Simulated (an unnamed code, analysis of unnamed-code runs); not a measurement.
# The vacancy V_S in MgS (Fm-3m) at charge +1

How does the lattice of MgS (Fm-3m) respond to V_S at charge +1, and which states lie at the filling edge? The model is a cell of 54 host atoms with 1 S taken out.

Method: plane-wave PAW DFT, LDA; relaxation and single points of a defect supercell at fixed charge in a uniform background, in the unnamed code.

## 1. The structure

The cell holds 53 atoms: 27 Mg and 26 S. Its edges and angles: a = 10.879 Å, b = 10.879 Å, c = 10.879 Å, α = 60.0°, β = 60.0°, γ = 60.0°. It derives from MgS (space group Fm-3m). Nearest the centre at fractional (0.500, 0.500, 0.500): Mg28 at 2.56 Å, Mg32 at 2.56 Å, Mg44 at 2.56 Å, Mg34 at 2.56 Å, Mg50 at 2.56 Å, Mg46 at 2.56 Å, S22 at 3.63 Å, S31 at 3.63 Å. The cell carries charge +1.

As a file:

```xyz
53
Lattice="0.0000 7.6924 7.6924 7.6924 0.0000 7.6924 7.6924 7.6924 0.0000" Properties=species:S:1:pos:R:3 pbc="T T T"
Mg    0.0000    0.0000    0.0000
S     2.5641    2.5641    2.5641
Mg    2.5641    2.5641    0.0000
S     5.1283    5.1283    2.5641
Mg    5.1283    5.1283    0.0000
S     7.6924    7.6924    2.5641
Mg    2.5641    0.0000    2.5641
S     5.1283    2.5641    5.1283
Mg    5.1283    2.5641    2.5641
S     7.6924    5.1283    5.1283
Mg    7.6924    5.1283    2.5641
S    10.2566    7.6924    5.1283
Mg    5.1283    0.0000    5.1283
S     7.6924    2.5641    7.6924
Mg    7.6924    2.5641    5.1283
S    10.2566    5.1283    7.6924
Mg   10.2566    5.1283    5.1283
S    12.8207    7.6924    7.6924
Mg    0.0000    2.5641    2.5641
S     2.5641    5.1283    5.1283
Mg    2.5641    5.1283    2.5641
S     5.1283    7.6924    5.1283
Mg    5.1283    7.6924    2.5641
S     7.6924   10.2566    5.1283
Mg    2.5641    2.5641    5.1283
S     5.1283    5.1283    7.6924
Mg    5.1283    5.1283    5.1283
Mg    7.6924    7.6924    5.1283
S    10.2566   10.2566    7.6924
Mg    5.1283    2.5641    7.6924
S     7.6924    5.1283   10.2566
Mg    7.6924    5.1283    7.6924
S    10.2566    7.6924   10.2566
Mg   10.2566    7.6924    7.6924
S    12.8207   10.2566   10.2566
Mg    0.0000    5.1283    5.1283
S     2.5641    7.6924    7.6924
Mg    2.5641    7.6924    5.1283
S     5.1283   10.2566    7.6924
Mg    5.1283   10.2566    5.1283
S     7.6924   12.8207    7.6924
Mg    2.5641    5.1283    7.6924
S     5.1283    7.6924   10.2566
Mg    5.1283    7.6924    7.6924
S     7.6924   10.2566   10.2566
Mg    7.6924   10.2566    7.6924
S    10.2566   12.8207   10.2566
Mg    5.1283    5.1283   10.2566
S     7.6924    7.6924   12.8207
Mg    7.6924    7.6924   10.2566
S    10.2566   10.2566   12.8207
Mg   10.2566   10.2566   10.2566
S    12.8207   12.8207   12.8207
```

Screening for the image-charge correction: ε∞ = 5.53, ε0 = 14.81, from a response run on this crystal (DFPT, PBEsol) at that run's own cell.

The cell's shortest repeat is 10.9 Å.

Spin is on, and the cell's moment is fixed at 1 μB.

## 2. Geometry, LDA

Each atom starts 0.05 Å or so off its site in a random direction: a symmetric start keeps its symmetry, and would miss off-centre moves and Jahn–Teller distortions. Forces are taken at the zone centre alone. The cell holds 1 electron fewer than the neutral one, with a uniform background that keeps it neutral on the whole. The electron count is odd, so at least one spin is unpaired; this run locks the moment at 1 μB.

The input, qp1_M1.relax_smeared/input.yaml:

```yaml
crystal:
  lattice:
    - [0.0, 2.56414541, 2.56414541]
    - [2.56414541, 0.0, 2.56414541]
    - [2.56414541, 2.56414541, 0.0]
  atoms:
    - { symbol: Mg, position: [0.0, 0.0, 0.0] }
    - { symbol: S, position: [0.5, 0.5, 0.5] }
  supercell: [3, 3, 3]
  defects: [{ vacancy: 27 }]
total_charge: 1
basis:
  ecutwfc: 420
  xc_grid: 2
hamiltonian:
  xc: lda
kpoints:
  mp_grid: { grid: [1, 1, 1] }
magnetization:
  spin_polarized: true
  initial_magnetization: 1
  spin_locking: { lock_magnetization: hard }
scf:
  occupations: { method: fermi_dirac, width: 0.01 }
  max_iter: 80
output:
  forces: true
  charged_corrections: { epsilon: 5.53, static_epsilon: 14.81 }
relax:
  f_tol: 0.01
  max_steps: 80
  random_displacement: { amplitude: 0.05, seed: 7 }
checkpoint:
  write: "../qp1_M1.relax_smeared.run"
  compress: false
  write_wavefunctions: true
  write_every: 100000
```

Launch:

```
$ dft run input.yaml --threads 4 --pin off --max-ram 7536MiB --backend cpu --events-out ev --progress --plain --runs-dir out
```

Numbers of over 12 decimals in the logs are rounded to 6 here.

Output:

```text
[... repeated set-up lines and file paths are left out, and long positions are rounded to six places ...]
Engine: dft, x86_64-unknown-linux-gnu
Pseudopotentials: kind: paw
Pseudopotential: Mg, paw, valence charge 10, recommended cutoff 420 eV (normal), Mg.paw
Pseudopotential: S, paw, valence charge 6, recommended cutoff 420 eV (normal), S.paw
Functional definition: SPW92
  exchange = slater_x
  correlation = pw_c
Crystal: 53 atoms, lattice volume = 910.378 Å³
Basis set: ecut = 420 eV, 17933 PW (Γ), exchange–correlation on 150×150×150 points (8 copies of the dense FFT grid, shifted against one another)
Bands: 266, of which v1, the nominal top of the filled ones, is band 213 counted from 1 (212 counted from 0)
Symmetry: 1 space group operations
k-points: 1
Non-local potential: Mg, projectors of the file, l = 0: 3, l = 1: 2, l = 2: 1
Non-local potential: S, projectors of the file, l = 0: 2, l = 1: 2, l = 2: 2
PAW form: soft (Blöchl's): semilocal exchange-correlation on the pseudo side does not see the compensation charge
PAW frozen core: Mg, regenerated for the run's functional, and the local potential with it (the file was generated under x = pbe(κ = 0.804, μ = 0.219515), c = pbe(β = 0.066725))
PAW frozen core: S, regenerated for the run's functional, and the local potential with it (the file was generated under x = pbe(κ = 0.804, μ = 0.219515), c = pbe(β = 0.066725))
PAW one-centre angular grid: Mg, 110 points (default); XC on 64 Gauss nodes
PAW one-centre angular grid: S, 110 points (default); XC on 64 Gauss nodes
Initial density: superposition of atomic densities (chi_scale 0.1, normalization cell, long waves kept (reshape's long-wave potential 0.16 eV rms))
Starting moments: Σ|m| = 1 μB on 53 of 53 sites
Initial wavefunctions: pseudopotential atomic-orbital guess
Functional: x = slater, c = lda
iter 1 solved again at ethr=2.29e-3 eV; its pass at ethr=3.10e-3 eV (dr2=9.74e0 eV) is discarded
SCF iter   1: F=—  HF=-74032.888154 eV  |F-HF|=—  |Δ(HF+E_count)|=         —  Δρ=1.99e-2 (↑1.72e-2 ↓1.99e-2)  dr2=9.78e0  dr2_m=4.56e-2  M=1.000 μB ∫|m|=1.017 μB  β_m=0.30  ethr=2.29e-3  ⟨swp⟩=12.0  Hψ=5298  notcnv=0
preconditioner: auto → Resta (q_TF=auto, 2.403 Å⁻¹)  ε∞=4.2  [insulator: Δε(μ)=1.075 eV  Ē_g=10.007 eV  σ=0.010 eV  W_gap=1.00  n_scr=180 (ndim 8)  ℏωp=17.8 eV  f_vac=0.000  D(μ)=0.00/eV (n_scr^D=0)  ε∞_Penn≈4.2]
spin=Collinear: Resta preconditioning applied to the charge; magnetization (m = ρ↑ − ρ↓) channel mixes plain (no charge-response kernel on spin).
SCF iter   2: F=—  HF=-74031.357962 eV  |F-HF|=—  |Δ(HF+E_count)|=    1.53e0  Δρ=1.40e-2 (↑1.21e-2 ↓1.40e-2)  dr2=4.81e0  dr2_m=2.41e-2  M=1.000 μB ∫|m|=1.017 μB  β_m=0.64  ethr=2.29e-3  ⟨swp⟩=2.0  Hψ=639  notcnv=0
SCF iter   3: F=—  HF=-74030.485133 eV  |F-HF|=—  |Δ(HF+E_count)|=   8.73e-1  Δρ=1.72e-3 (↑1.67e-3 ↓1.72e-3)  dr2=8.58e-2  dr2_m=3.04e-4  M=1.000 μB ∫|m|=1.035 μB  β_m=0.78  ethr=1.13e-3  ⟨swp⟩=4.5  Hψ=1321  notcnv=0  defer=44
SCF iter   4: F=—  HF=-74030.495255 eV  |F-HF|=—  |Δ(HF+E_count)|=   1.01e-2  Δρ=2.47e-4 (↑2.38e-4 ↓2.47e-4)  dr2=1.93e-3  dr2_m=9.60e-6  M=1.000 μB ∫|m|=1.038 μB  β_m=0.89  ethr=2.02e-5  ⟨swp⟩=3.0  Hψ=843  notcnv=0  defer=90
SCF iter   5: F=—  HF=-74030.495397 eV  |F-HF|=—  |Δ(HF+E_count)|=   1.42e-4  Δρ=8.04e-5 (↑7.95e-5 ↓8.04e-5)  dr2=2.16e-4  dr2_m=1.74e-7  M=1.000 μB ∫|m|=1.037 μB  β_m=0.87  ethr=4.55e-7  ⟨swp⟩=2.5  Hψ=862  notcnv=0  defer=90
SCF iter   6: F=—  HF=-74030.495359 eV  |F-HF|=—  |Δ(HF+E_count)|=   3.81e-5  Δρ=1.69e-5 (↑1.65e-5 ↓1.69e-5)  dr2=1.22e-5  dr2_m=1.44e-8  M=1.000 μB ∫|m|=1.036 μB  β_m=0.94  ethr=5.08e-8  ⟨swp⟩=2.0  Hψ=853  notcnv=0  defer=90
SCF iter   7: F=-74030.495360 eV  HF=-74030.495360 eV  |F-HF|=1.21e-7  |Δ(HF+E_count)|=   1.42e-6  Δρ=3.21e-6 (↑2.89e-6 ↓3.21e-6)  dr2=4.62e-7  dr2_m=1.12e-9  M=1.000 μB ∫|m|=1.036 μB  ethr=5.88e-10  ⟨swp⟩=3.5  Hψ=1391  notcnv=0
SCF 1 converged in 7 iterations: F = -74030.495360 eV  dr2 = 4.62e-7
  greatest PAW one-centre occupation: 1.000 electrons in one spin orbital (limit 2), on the Mg atom at site 16 (counted from 0), in its partial waves of l = 0
relax step   1: F+E_penalty+E_count = -74030.49536001 eV  Δ(F+E_penalty+E_count) = +0.000e0 eV  max|allowed force component| = 8.505e-1 eV/Å  Δτ_max = 0.0000 Å  (7 SCF iters, dr2 threshold 2.50e-6 eV, accepted)
[... the SCF cycles and remarks between the steps are left out from here to the last step ...]
relax step   2: F+E_penalty+E_count = -74031.06250468 eV  Δ(F+E_penalty+E_count) = -5.671e-1 eV  max|allowed force component| = 3.034e-1 eV/Å  Δτ_max = 0.1907 Å  (5 SCF iters, dr2 threshold 4.52e-5 eV, accepted)
relax step   3: F+E_penalty+E_count = -74031.20426056 eV  Δ(F+E_penalty+E_count) = -1.418e-1 eV  max|allowed force component| = 7.240e-3 eV/Å  Δτ_max = 0.0551 Å  (6 SCF iters, dr2 threshold 5.75e-6 eV, accepted)
iter 1 solved again at ethr=8.65e-11 eV; its pass at ethr=3.10e-3 eV (dr2=3.67e-7 eV) is discarded
SCF iter   1: F=—  HF=-74031.204261 eV  |F-HF|=—  |Δ(HF+E_count)|=         —  Δρ=2.27e-6 (↑2.15e-6 ↓2.27e-6)  dr2=3.67e-7  dr2_m=3.39e-10  M=1.000 μB ∫|m|=1.041 μB  β_m=0.30  ethr=8.65e-11  ⟨swp⟩=1.0  Hψ=1476  notcnv=0  defer=93
SCF iter   2: F=—  HF=-74031.204261 eV  |F-HF|=—  |Δ(HF+E_count)|=   4.60e-8  Δρ=1.68e-6 (↑1.56e-6 ↓1.68e-6)  dr2=2.19e-7  dr2_m=2.21e-10  M=1.000 μB ∫|m|=1.041 μB  β_m=0.65  ethr=8.65e-11  ⟨swp⟩=1.5  Hψ=440  notcnv=0  defer=93
SCF iter   3: F=-74031.204261 eV  HF=-74031.204261 eV  |F-HF|=7.03e-9  |Δ(HF+E_count)|=   5.83e-8  Δρ=3.55e-7 (↑3.11e-7 ↓3.55e-7)  dr2=1.41e-8  dr2_m=1.43e-11  M=1.000 μB ∫|m|=1.041 μB  ethr=2.35e-11  ⟨swp⟩=2.0  Hψ=1351  notcnv=0
SCF 4 converged in 3 iterations: F = -74031.204261 eV  dr2 = 1.41e-8
relax step   4: F+E_penalty+E_count = -74031.20426065 eV  Δ(F+E_penalty+E_count) = -8.776e-8 eV  max|allowed force component| = 7.259e-3 eV/Å  Δτ_max = 0.0000 Å  (3 SCF iters, accepted)
NSCF: frozen V_eff on 1 k-points
the band table was solved once a step of the walk had ended and its energy, with any forces and stress, was formed, with the checks that follow a solve (2149 applications of the Hamiltonian). They found nothing against the state; [...]
SCF converged after 3 iterations
Magnetization: 1.0000 μB (213.0000 up, 212.0000 down)
Absolute magnetization: 1.0414 μB (∫|ρ↑−ρ↓|, with the PAW one-centre terms)
Spin contamination: 0.0016 ħ² per cell (⟨S²⟩ above its minimum at these occupations)
Per-site moments (μB) at R_I (Å): [(-1.601158322459842e-5, 1.047299), (0.0005059, 1.056007), (0.00304896, 1.055951), [... 50 left out ...]
Free energy (F): -74031.204261 eV
Harris-Foulkes:  -74031.204261 eV  (|F-HF|=7.03e-9)
Internal energy: -74031.204261 eV  (E = F + TS)
E sigma→0 (E₀):  -74031.204261 eV
Fermi energy:    7.905025 (↑ 8.932943, ↓ 7.366846) eV
--- Per-component energies (eV) ---
  E_band       = -8882.545519
  E_kinetic    = 4945.765049
  E_local      = -44988.997976  (includes V_loc(G=0)·N_el)
  E_nonlocal   = 3347.406097
  E_hartree    = 16048.708943
  E_xc         = -3328.621664
  E_vxc        = -3354.963747  (∫ρ·V_xc dr)
  E_paw        = -22120.578941  (= ΣΔE_a)
  E_vpaw       = -929.169404  (= ΣTr[D̂ρ^β])
  E_aug_tail   = 0.000087  (compensation charges beyond the density's cutoff)
  E_ewald      = -27942.931934
  E_core_change = 8.046078  (= ΣΔE_core)
  E_smearing   = -0.000000  (= −TS)
  E_closure    = 0.000000  (closes the sum)
  E_deformation_potential = 13.841654  (in the stress; not in F)
  Σ components = -74031.204261   (vs F -74031.204261, Δ=0.00e0)
--- Forces (eV/Å), atoms counted from 1 ---
  atom   1  Mg     0.00067181     0.00073470     0.00122431
  atom   2  S      0.00056911    -0.00076258     0.00159429
  [... 9 atoms left out ...]
  atom  12  S      0.00289381     0.00027067     0.00155266
  [... 3 atoms left out ...]
  atom  16  S      0.00674135    -0.00660585     0.00037125
  [... 11 atoms left out ...]
  atom  28  Mg    -0.00077048    -0.00148467    -0.00725898
  atom  29  S      0.00199683     0.00718719     0.00335843
  [... 1 atom left out ...]
  atom  31  S     -0.00070306    -0.00361440     0.00089116
  atom  32  Mg    -0.00285183    -0.00635693    -0.00010554
  [... 1 atom left out ...]
  atom  34  Mg     0.00683729    -0.00076955    -0.00002341
  [... 9 atoms left out ...]
  atom  44  Mg    -0.00585597     0.00034108    -0.00151176
  [... 1 atom left out ...]
  atom  46  Mg    -0.00011790     0.00521724    -0.00338062
  [... 3 atoms left out ...]
  atom  50  Mg     0.00029868     0.00088951     0.00500917
  [... 3 atoms left out ...]
  max |Σ_I F_I| component: 9.58e-6 eV/Å
--- Charged-cell corrections in eV (Makov–Payne, q = +1.000 e, ε = 14.810) ---
  F (periodic)     = -74031.204261  (uncorrected; the corrections below are reported, never added to it)
  E_corr1          = +0.144877  (monopole, q²α_M/2εL)
  F Makov-Payne    = -74031.059384  (F + E_corr1; no measured alignment; for a localised charge, not one spread in a band: unchecked)
  no potential alignment in this run, which stands beside a crystal: run the host's input off dft write-host-input, and read the two finished runs by dft place-levels (neither reads a slab, a wire or a sheet, whose cell leaves a vacuum)
--- Band table (eV) ---
  k-point 0 ↑: bands = ["-67.5550", "-67.5542", "-67.5538", "-67.5536", [... 258 left out ...] "13.8362", "14.0058", "14.0069", "14.2092"]
  k-point 0 ↓: bands = ["-67.5481", "-67.5472", "-67.5469", "-67.5467", [... 258 left out ...] "13.8527", "14.0430", "14.0441", "14.2131"]
--- Relaxed structure (4 steps of the walk, 4 accepted, 0 SCFs on fresh bases) ---
  F+E_penalty+E_count = -74031.20426065 eV   max|allowed force component| = 7.259e-3 eV/Å
  atoms:
    - { symbol: Mg, position: [-0.000811, 0.000528, 2.9811961827518133e-5] }
    - { symbol: S, position: [0.165661, 0.166909, 0.166680] }
    [... 9 atoms left out ...]
    - { symbol: S, position: [0.169325, 0.500412, 0.829913] }
    [... 3 atoms left out ...]
    - { symbol: S, position: [0.169619, 0.830050, 0.500126] }
    [... 11 atoms left out ...]
    - { symbol: Mg, position: [0.325339, 0.326645, 0.673945] }
    - { symbol: S, position: [0.499019, 0.500527, 0.829772] }
    [... 1 atom left out ...]
    - { symbol: S, position: [0.499218, 0.830284, 0.170362] }
    - { symbol: Mg, position: [0.325260, 0.674441, 0.326204] }
    [... 1 atom left out ...]
    - { symbol: Mg, position: [0.325307, 0.674367, 0.673957] }
    [... 9 atoms left out ...]
    - { symbol: Mg, position: [0.673105, 0.326614, 0.326197] }
    [... 1 atom left out ...]
    - { symbol: Mg, position: [0.673095, 0.326632, 0.673938] }
    [... 3 atoms left out ...]
    - { symbol: Mg, position: [0.673110, 0.674429, 0.326132] }
    [... 3 atoms left out ...]
```

Elapsed: 17 s, on 4 threads of Intel Xeon 6975P-C (Granite Rapids), shared host; peak memory 1.6 GiB; 63 s of CPU time.

Relaxation path:

```tsv
step	energy less that of the first step (eV)	largest force component (eV/Å)
1	0.0000	0.8505
2	-0.5671	0.3034
3	-0.7089	0.0072
4	-0.7089	0.0073
```

The atoms that moved most (Å, from the sites as typed, ahead of the random displacement, the mean shift of all atoms taken out):

```tsv
atom	dx	dy	dz	length
Mg50	0.000	0.000	0.112	0.112
Mg32	0.000	-0.111	0.000	0.111
Mg44	-0.111	0.000	0.000	0.111
Mg46	0.000	0.111	0.000	0.111
Mg34	0.111	0.000	0.000	0.111
Mg28	0.000	0.000	-0.111	0.111
S16	-0.029	0.029	0.000	0.041
S29	-0.028	-0.029	-0.001	0.040
```

The largest force component ends at 0.0073 eV/Å, within the tolerance of 0.01 eV/Å. The energy fell by 0.71 eV, counted from the randomly displaced start.

The atoms nearest to the centre after the run:

```tsv
atom	distance (Å)
Mg46	2.670
Mg44	2.671
Mg50	2.673
Mg28	2.677
Mg34	2.679
Mg32	2.681
S45	3.580
S39	3.581
S43	3.582
S29	3.585
S22	3.585
S24	3.585
S26	3.589
S33	3.590
S31	3.590
S16	3.592
```

(Part 1 of 2 ends here.)

[Logs are printed without paths, hosts, clocks, repeated set-up lines and the standing remarks that a program may print on its own settings, such as how far it seeks lower states.]

[Hosts, paths, dates, database ids (printed as entryN), source tags and the programs' standing remarks are cut or masked in the printed files.]

[A defect's name tells the site on which it was built; relaxed atoms can leave that site.]

[For some hosts the program warned that the k-mesh of the response run may be too coarse for force constants and the static dielectric constant; such warnings are not shown here.]
